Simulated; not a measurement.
## Bands by layer and vacuum level of bilayer ScClO

Aim: the bands that angle-resolved photoemission would see on bilayer ScClO, and the vacuum level.

Method: DFT, r2SCAN, plane-wave PAW, default files, scalar-relativistic.

## 1. The structure

It takes space group P4/nmm (No. 129, tetragonal). Conventional cell: a = 3.571 Å, b = 3.571 Å, c = 7.956 Å, α = 90.00°, β = 90.00°, γ = 90.00°. Nearest to Sc lie 4 O at 2.08 Å and 4 Cl at 2.94 Å. Nearest to Cl lie 4 Sc at 2.94 Å. Nearest to O lie 4 Sc at 2.08 Å. Farther neighbours and most contacts between anions are not listed.

Structure file:

```cif
data_structure
_symmetry_space_group_name_H-M 'P 1'
_symmetry_Int_Tables_number 1
_cell_length_a 3.5714
_cell_length_b 3.5714
_cell_length_c 7.9561
_cell_angle_alpha 90.000
_cell_angle_beta 90.000
_cell_angle_gamma 90.000
_cell_volume 101.48
loop_
_atom_site_label
_atom_site_type_symbol
_atom_site_fract_x
_atom_site_fract_y
_atom_site_fract_z
_atom_site_occupancy
Sc1 Sc 0.50000 0.00000 0.86544 1
Sc2 Sc 0.00000 0.50000 0.13456 1
Cl3 Cl 0.50000 0.00000 0.32336 1
Cl4 Cl 0.00000 0.50000 0.67664 1
O5 O 0.00000 0.00000 0.00000 1
O6 O 0.50000 0.50000 0.00000 1
```

## 2. The crystal that the slab is cut from

The crystal itself, as given and without relaxation, is the reference for what the surface changes.

Input file input.yaml:

```yaml
crystal:
  lattice:
    - [3.57137, 0.0, 0.0]
    - [0.0, 3.57137, 0.0]
    - [0.0, 0.0, 7.95613]
  atoms:
    - { symbol: Sc, position: [0.5, 0.0, 0.865437] }
    - { symbol: Sc, position: [0.0, 0.5, 0.134563] }
    - { symbol: Cl, position: [0.5, 0.0, 0.323359] }
    - { symbol: Cl, position: [0.0, 0.5, 0.676641] }
    - { symbol: O, position: [0.0, 0.0, 0.0] }
    - { symbol: O, position: [0.5, 0.5, 0.0] }
kpoints:
  mp_grid: { grid: [8, 8, 4] }
scf:
  occupations: { method: fermi_dirac, width: 0.02 }
  n_extra_bands: 12
hamiltonian:
  xc: r2scan
  pseudopotentials: { kind: paw }
output:
  forces: true
  stress: true
  efg: { contact_densities: true }
  dos:
    projected: true
    de: 0.05
    e_range: [-30, 12]
    nscf_kmesh: { grid: [12, 12, 6] }
```

On the command line:

```bash
dft run input.yaml --threads 4 --pin off --max-ram 8192MiB --backend cpu --events-out ev --progress --plain --runs-dir out
```

Numbers of over 12 decimals in the logs are rounded to 6 here.

The program printed:

```text
scf.n_extra_bands = 12 over 24 filled bands (N_el = 48.0): the run solves 36 bands
Engine: dft, x86_64-unknown-linux-gnu
Pseudopotentials: kind: paw
Pseudopotential: Sc, paw, valence charge 11, recommended cutoff 500 eV (meta_gga), Sc.paw
Pseudopotential: Cl, paw, valence charge 7, recommended cutoff 500 eV (meta_gga), Cl.paw
Pseudopotential: O, paw, valence charge 6, recommended cutoff 500 eV (meta_gga), O.paw
Functional definition: r2SCAN
  parameter k0 = 0.174
  parameter k1 = 0.065
  parameter a1 = 4.9479
  exchange = r2scan_x(k0 = k0, k1 = k1, a1 = a1)
  correlation = r2scan_c
Crystal: 6 atoms, lattice volume = 101.478 Å³
Basis set: ecut = 500 eV, 2637 PW (Γ), exchange–correlation on 108×108×240 points (64 copies of the dense FFT grid, shifted against one another)
Bands: 36, of which v1, the nominal top of the filled ones, is band 24 counted from 1 (23 counted from 0)
Symmetry: 16 space group operations
Space group: P4/nmm (ITA 129), of the structure as read, at distance tolerance 4.7e-5 Å
k-points: 45 of 256
Non-local potential: Sc, projectors of the file, l = 0: 3, l = 1: 2, l = 2: 3, l = 3: 1
Non-local potential: Cl, projectors of the file, l = 0: 2, l = 1: 2, l = 2: 2
Non-local potential: O, projectors of the file, l = 0: 2, l = 1: 2, l = 2: 1
PAW form: soft (Blöchl's): semilocal exchange-correlation on the pseudo side does not see the compensation charge
PAW frozen core: Sc, regenerated for the run's functional (the file was generated under x = pbe(κ = 0.804, μ = 0.219515), c = pbe(β = 0.066725))
PAW frozen core: Cl, regenerated for the run's functional (the file was generated under x = pbe(κ = 0.804, μ = 0.219515), c = pbe(β = 0.066725))
PAW frozen core: O, regenerated for the run's functional (the file was generated under x = pbe(κ = 0.804, μ = 0.219515), c = pbe(β = 0.066725))
PAW one-centre angular grid: Sc, 590 points (default); XC on 160 Gauss nodes
PAW one-centre angular grid: Cl, 302 points (default); XC on 160 Gauss nodes
PAW one-centre angular grid: O, 302 points (default); XC on 160 Gauss nodes
Initial density: superposition of atomic densities (neutral atoms: chi_scale 0, normalization atom), corrected by the library's trained network
Initial wavefunctions: pseudopotential atomic-orbital guess
Functional: x = r2scan, c = r2scan; τ floored in thin density (d = 2e-4 eV/Å³)
SCF iter   1: F=—  HF=-7599.212809 eV  |F-HF|=—  |Δ(HF+E_count)|=         —  Δρ=1.37e-2  dr2=2.26e-1  dr2_τ=2.11e-1  ethr=1.77e-3  ⟨swp⟩=5.8  Hψ=6644  notcnv=0  defer=24
preconditioner: auto → Resta (q_TF=auto, 2.408 Å⁻¹)  ε∞=4.0  [insulator: Δε(μ)=4.771 eV  Ē_g=11.971 eV  σ=0.020 eV  W_gap=1.00  n_scr=26 (ndim 8)  ℏωp=20.9 eV  f_vac=0.066  D(μ)=0.00/eV (n_scr^D=0)  ε∞_Penn≈4.0]
SCF iter   2: F=—  HF=-7599.307654 eV  |F-HF|=—  |Δ(HF+E_count)|=   9.48e-2  Δρ=5.70e-3  dr2=1.66e-2  dr2_τ=7.57e-3  ethr=4.71e-4  ⟨swp⟩=2.0  Hψ=3017  notcnv=0  defer=223
SCF iter   3: F=—  HF=-7599.306339 eV  |F-HF|=—  |Δ(HF+E_count)|=   1.31e-3  Δρ=2.41e-3  dr2=4.58e-3  dr2_τ=3.66e-4  ethr=3.45e-5  ⟨swp⟩=2.0  Hψ=2434  notcnv=0  defer=223
SCF iter   4: F=—  HF=-7599.306185 eV  |F-HF|=—  |Δ(HF+E_count)|=   1.53e-4  Δρ=5.59e-4  dr2=2.60e-4  dr2_τ=4.22e-5  ethr=9.53e-6  ⟨swp⟩=2.2  Hψ=2296  notcnv=0  defer=223
SCF iter   5: F=—  HF=-7599.306217 eV  |F-HF|=—  |Δ(HF+E_count)|=   3.13e-5  Δρ=1.34e-4  dr2=1.79e-5  dr2_τ=1.49e-6  ethr=5.42e-7  ⟨swp⟩=2.1  Hψ=2057  notcnv=0  defer=223
SCF iter   6: F=—  HF=-7599.306217 eV  |F-HF|=—  |Δ(HF+E_count)|=   6.92e-7  Δρ=2.72e-5  dr2=8.63e-7  dr2_τ=6.20e-8  ethr=3.73e-8  ⟨swp⟩=2.1  Hψ=2081  notcnv=0  defer=223
SCF iter   7: F=-7599.306218 eV  HF=-7599.306218 eV  |F-HF|=7.07e-9  |Δ(HF+E_count)|=   3.07e-7  Δρ=7.13e-6  dr2=5.27e-8  dr2_τ=3.16e-9  ethr=2.08e-10  ⟨swp⟩=9.5  Hψ=6549  notcnv=0
SCF 1 converged in 7 iterations: F = -7599.306218 eV  dr2 = 5.27e-8
  greatest PAW one-centre occupation: 0.998 electrons in one spin orbital (limit 2), on the Sc atom at site 1 (counted from 0), in its partial waves of l = 0
NSCF: frozen V_eff on 112 k-points
SCF converged after 7 iterations
Free energy (F): -7599.306218 eV
Harris-Foulkes:  -7599.306218 eV  (|F-HF|=7.07e-9)
Internal energy: -7599.306218 eV  (E = F + TS)
E sigma→0 (E₀):  -7599.306218 eV
Fermi energy:    7.395871 eV
--- Per-component energies (eV) ---
  E_band       = -449.107057
  E_kinetic    = 1201.031029
  E_local      = -4512.181091  (includes V_loc(G=0)·N_el)
  E_nonlocal   = 306.071245
  E_hartree    = 1791.840608
  E_xc         = -560.683821
  E_vxc        = -771.266912  (∫ρ·V_xc dr)
  E_paw        = -3578.377279  (= ΣΔE_a)
  E_vpaw       = -303.073110  (= ΣTr[D̂ρ^β])
  E_aug_tail   = 0.002238  (compensation charges beyond the density's cutoff)
  E_vtau       = 46.623034  (kinetic-family band-sum trace: ∫τ·v_τ [+ j·A + Jᵃ·Aᵃ] dr)
  E_ewald      = -2246.195468
  E_core_change = -0.813679  (= ΣΔE_core)
  E_smearing   = -0.000000  (= −TS)
  E_closure    = -0.000000  (closes the sum)
  Σ components = -7599.306218   (vs F -7599.306218, Δ=0.00e0)
--- Forces (eV/Å), atoms counted from 1 ---
  atom   1  Sc     0.00000000     0.00000000     0.43396521
  atom   2  Sc     0.00000000     0.00000000    -0.43396521
  atom   3  Cl     0.00000000     0.00000000    -0.16178988
  atom   4  Cl     0.00000000     0.00000000     0.16178988
  atom   5  O      0.00000000     0.00000000    -0.00000000
  atom   6  O     -0.00000000     0.00000000     0.00000000
  max |Σ_I F_I| component: 8.33e-17 eV/Å
--- Stress (GPa, compression-positive) ---
       -2.660022       0.000000       0.000000
        0.000000      -2.660022       0.000000
        0.000000       0.000000      -2.676402
  P = ⅓ Tr σ = -2.6655 GPa (-26.655 kbar)
--- PAW observables at the nuclei: V_zz in 10²¹ V/m², potentials from the cell's mean, atoms counted from 1 ---
  atom   1  Sc V_zz =    +3.474644   η = 0.0000   by run symmetry: allowed
            electrostatic potential = -2365.265403 V   contact ρ = 48501.682032 e/Å³
  atom   2  Sc V_zz =    +3.474644   η = 0.0000   by run symmetry: allowed
            electrostatic potential = -2365.265403 V   contact ρ = 48501.682032 e/Å³
  atom   3  Cl V_zz =    -4.957651   η = 0.0000   by run symmetry: allowed
            electrostatic potential = -1776.043303 V   contact ρ = 24060.775859 e/Å³
  atom   4  Cl V_zz =    -4.957651   η = 0.0000   by run symmetry: allowed
            electrostatic potential = -1776.043303 V   contact ρ = 24060.775859 e/Å³
  atom   5  O  V_zz =    +1.053448   η = 0.0000   by run symmetry: allowed
            electrostatic potential = -622.167443 V   contact ρ = 2151.594455 e/Å³
  atom   6  O  V_zz =    +1.053448   η = 0.0000   by run symmetry: allowed
            electrostatic potential = -622.167443 V   contact ρ = 2151.594455 e/Å³
--- Band table (eV; the first three rows and the last of 45) ---
  k-point 0: bands = [... 20 lower, 4.2643, 5.1157, 5.1157, 5.2070, 9.7907, 9.9652, 10.0502, 10.4291, ... 8 higher]
  k-point 1: bands = [... 20 lower, 4.3974, 4.9245, 5.0695, 5.0695, 9.7912, 9.8847, 10.1432, 10.4444, ... 8 higher]
  k-point 2: bands = [... 20 lower, 4.5023, 4.5023, 5.0123, 5.0123, 9.7917, 9.8408, 10.2075, 10.4601, ... 8 higher]
  k-point 44: bands = [... 20 lower, 4.3895, 4.3895, 4.6304, 4.6304, 10.0044, 10.0044, 10.6761, 10.6761, ... 8 higher]
```

Run time: 12 s. Hardware: 4 threads of AMD EPYC 7B13 (Zen 3), shared host; peak memory 0.78 GiB.

This step gave:

| Property | Result |
| --- | --- |
| free energy | -7599.3062 eV |
| Fermi energy | 7.396 eV |
| symmetry operations | 16 |
| pressure | -2.665 GPa |
| gap on the k-mesh | 4.434 eV |
| zero of energy | valence-band maximum |
| share of occupied states in no projected shell | 0.0032 of the occupied states in the window |

Simulated valence spectra by photon energy, shown to 13 eV, since a deeper line would dwarf them at some energies; the 100 % can be that line's tail at the edge; this run's widths, added to any smearing of the DOS itself: Gaussian 0.3 eV, Lorentzian 0.2 eV plus 0.08 an eV of depth. Table of intensity by binding energy, zero at the valence-band maximum; values in % of the maximum within 13 eV:

| binding energy (eV) | 21.2 eV | 100 eV | 1253.6 eV | 1486.7 eV | 8047.8 eV |
| --- | --- | --- | --- | --- | --- |
| -1.0 | 2.44 | 2.75 | 2.74 | 2.78 | 1.66 |
| -0.5 | 4.69 | 5.14 | 4.79 | 4.82 | 2.58 |
| 0.0 | 20.8 | 22.5 | 18.7 | 18.6 | 8.45 |
| 0.5 | 83.8 | 87.2 | 77.9 | 77.7 | 34.1 |
| 1.0 | 83.4 | 83.6 | 84.0 | 84.0 | 38.1 |
| 1.5 | 67.7 | 71.6 | 63.1 | 63.1 | 29.7 |
| 2.0 | 57.6 | 60.6 | 55.3 | 55.4 | 27.3 |
| 2.5 | 45.0 | 52.0 | 36.0 | 35.9 | 18.0 |
| 3.0 | 56.5 | 69.6 | 37.9 | 37.5 | 19.1 |
| 3.5 | 45.3 | 58.9 | 26.1 | 25.8 | 14.5 |
| 4.0 | 31.0 | 41.7 | 15.9 | 15.7 | 9.34 |
| 4.5 | 11.4 | 15.4 | 6.83 | 6.82 | 4.59 |
| 5.0 | 4.14 | 5.63 | 3.54 | 3.62 | 2.86 |
| 5.5 | 2.27 | 3.18 | 2.69 | 2.79 | 2.52 |
| 6.0 | 1.49 | 2.19 | 2.37 | 2.50 | 2.50 |
| 6.5 | 1.07 | 1.69 | 2.26 | 2.41 | 2.62 |
| 7.0 | 0.810 | 1.40 | 2.27 | 2.44 | 2.84 |
| 7.5 | 0.638 | 1.23 | 2.36 | 2.56 | 3.15 |
| 8.0 | 0.518 | 1.14 | 2.53 | 2.76 | 3.57 |
| 8.5 | 0.430 | 1.10 | 2.77 | 3.04 | 4.12 |
| 9.0 | 0.363 | 1.10 | 3.11 | 3.44 | 4.87 |
| 9.5 | 0.310 | 1.15 | 3.59 | 3.98 | 5.89 |
| 10.0 | 0.269 | 1.25 | 4.26 | 4.75 | 7.33 |
| 10.5 | 0.235 | 1.42 | 5.24 | 5.88 | 9.45 |
| 11.0 | 0.208 | 1.69 | 6.76 | 7.63 | 12.8 |
| 11.5 | - | 2.17 | 9.29 | 10.5 | 18.4 |
| 12.0 | - | 3.05 | 14.0 | 16.0 | 29.0 |
| 12.5 | - | 4.91 | 23.9 | 27.4 | 51.7 |

Maxima picked by a test of local sharpness, so broad peaks and shoulders can be missing; peaks within 0.45 eV of a curve's cut are left out. Valence peaks, by row:

| photon energy (eV) | binding energy (eV) | height (% of the maximum within 13 eV) | main shell | its share (%) |
| --- | --- | --- | --- | --- |
| 21.2 | 2.918 | 57.08 | O 2p | 51.06 |
| 21.2 | 1.968 | 57.71 | Cl 3p | 57.62 |
| 21.2 | 0.7178 | 100 | Cl 3p | 63.75 |
| 100 | 17.07 | 21.47 | O 2s | 83.19 |
| 100 | 13.67 | 15.86 | Cl 3s | 82.52 |
| 100 | 2.968 | 69.99 | O 2p | 59.84 |
| 100 | 2.018 | 60.69 | O 2p | 43.13 |
| 100 | 1.268 | 82.81 | O 2p | 44.86 |
| 100 | 0.7178 | 100 | Cl 3p | 47.56 |
| 1254 | 17.07 | 50.67 | O 2s | 87.33 |
| 1254 | 13.67 | 83.02 | Cl 3s | 94.12 |
| 1254 | 2.918 | 38.73 | Cl 3p | 67.27 |
| 1254 | 1.968 | 55.53 | Cl 3p | 83.68 |
| 1254 | 0.7678 | 100 | Cl 3p | 89.43 |
| 1487 | 17.07 | 54.31 | O 2s | 86.99 |
| 1487 | 13.67 | 95.92 | Cl 3s | 94.59 |
| 1487 | 2.918 | 38.37 | Cl 3p | 68.39 |
| 1487 | 1.968 | 55.64 | Cl 3p | 84.13 |
| 1487 | 0.7678 | 100 | Cl 3p | 90.08 |
| 8048 | 17.07 | 56.11 | O 2s | 81.95 |
| 8048 | 13.62 | 188 | Cl 3s | 97.37 |
| 8048 | 2.918 | 19.28 | Cl 3p | 60.52 |
| 8048 | 1.968 | 27.44 | Cl 3p | 75.85 |
| 8048 | 0.7678 | 44.56 | Cl 3p | 89.9 |

The spectra weight each projected shell by its atomic cross section (Dirac–Hartree–Slater) and angular factor, for unpolarised light with the analyser at 54.7° from the beam. Broadening, on top of any smearing of the DOS itself: a Gaussian of 0.3 eV and a Lorentzian of 0.2 eV plus 0.08 times the binding energy (full widths), Fermi edge at 300 K. Curves are cut 10 eV under the photon energy, above any shell that the free atom's threshold puts out of reach, or at the lower edge of the window: 11.2 eV at 21.2 eV, 27.8 eV at 100 eV, 27.8 eV at 1253.6 eV, 27.8 eV at 1486.7 eV and 27.8 eV at 8047.8 eV. Dipole terms alone, which is rough above 3 keV; no background, satellites or final-state effects.

How the area divides among the shells (%):

| shell | 21.2 eV | 100 eV | 1253.6 eV | 1486.7 eV | 8047.8 eV |
| --- | --- | --- | --- | --- | --- |
| Sc 4s | 0.1 | 0.2 | 0.6 | 0.7 | 1.8 |
| Sc 3p | 0.0 | 17.5 | 43.4 | 42.9 | 28.4 |
| Sc 3d | 11.4 | 11.4 | 0.9 | 0.7 | 0.1 |
| Cl 3s | 0.0 | 6.0 | 18.8 | 20.6 | 45.5 |
| Cl 3p | 47.0 | 20.1 | 19.6 | 18.6 | 9.1 |
| O 2s | 0.0 | 10.6 | 13.6 | 13.7 | 14.6 |
| O 2p | 41.5 | 34.1 | 3.2 | 2.7 | 0.6 |

(Continued in part 2 of 3.)

[Logs are printed without paths, hosts, clocks, repeated set-up lines and the standing remarks that a program may print on its own settings, such as how far it seeks lower states.]

[Hosts, paths, dates, database ids (printed as entryN), source tags and the programs' standing remarks are cut or masked in the printed files.]

[Maps of the electrostatic potential energy from the program leave out the sawtooth potential of an applied field or a dipole correction, so their vacuum need not be flat; work functions include it.]
